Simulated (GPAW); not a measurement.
Two runs on NaYS2 (R-3m).

Symmetry: R-3m, No. 166, trigonal system. Conventional cell: a = 3.960 Å, b = 3.960 Å, c = 19.867 Å, α = 90.00°, β = 90.00°, γ = 120.00°. Na has 6 S at 2.91 Å nearest. Nearest to Y lie 6 S at 2.74 Å. S has 3 Y at 2.74 Å and 3 Na at 2.91 Å nearest. Farther neighbours and most contacts between anions are not listed.

```xyz
4
Lattice="1.9802 1.1433 6.6223 -1.9802 1.1433 6.6223 0.0000 -2.2865 6.6223" Properties=species:S:1:pos:R:3 pbc="T T T"
Na    0.0000    0.0000    0.0000
Y     0.0000    0.0000    9.9335
S     0.0000    0.0000    4.8197
S     0.0000    0.0000   15.0473
```

The cell and positions come from the Crystallography Open Database and are kept as given unless a step says otherwise.

The first (GPAW, G0W0 on LDA, PAW, 4×4×4 mesh, 94 bands, screening to 60 eV, Godby-Needs plasmon pole) moved the gap on the mesh from 2.11 eV to 3.55 eV.

Q: What gap does the second give (GPAW, one-shot HSE06 on LDA, PAW, 4×4×4 mesh, static)?

3.44 eV, that is −0.12 eV from the first. A hybrid holds a fixed share of exchange, and no screening is computed.

Measured cost of this study's runs, whether or not they are used above (GPAW, NaYS2, 4 atoms, cutoff 450 eV), all on 4 MPI ranks of Arm Neoverse V2, shared host:

| run | level | k-mesh | bands | screening cutoff | frequencies | wall time |
| --- | --- | --- | --- | --- | --- | --- |
| SCF | LDA | 8×8×8 | – | – | – | 31 s |
| states at fixed density | LDA | 4×4×4 | 214 | – | – | 42 s |
| G0W0 | LDA | 4×4×4 | 94 | 60 eV | plasmon pole | 1.9 min |
| hybrid levels | HSE06 on LDA | 4×4×4 | – | – | – | 4.6 s |

Each time is that of one step. Some steps read the files of earlier runs, which need not all be listed here.

[Paths, hosts, dates, memory and timing lines, banners, echoed tables and standing remarks are left out of the program output.]

[Logs are printed without paths, hosts, clocks, repeated set-up lines and the standing remarks that a program may print on its own settings, such as how far it seeks lower states.]

[Runs of the session that timed out or met a known fault of the program may be left out.]

[Hosts, paths, dates, database ids (printed as entryN), source tags and the programs' standing remarks are cut or masked in the printed files.]
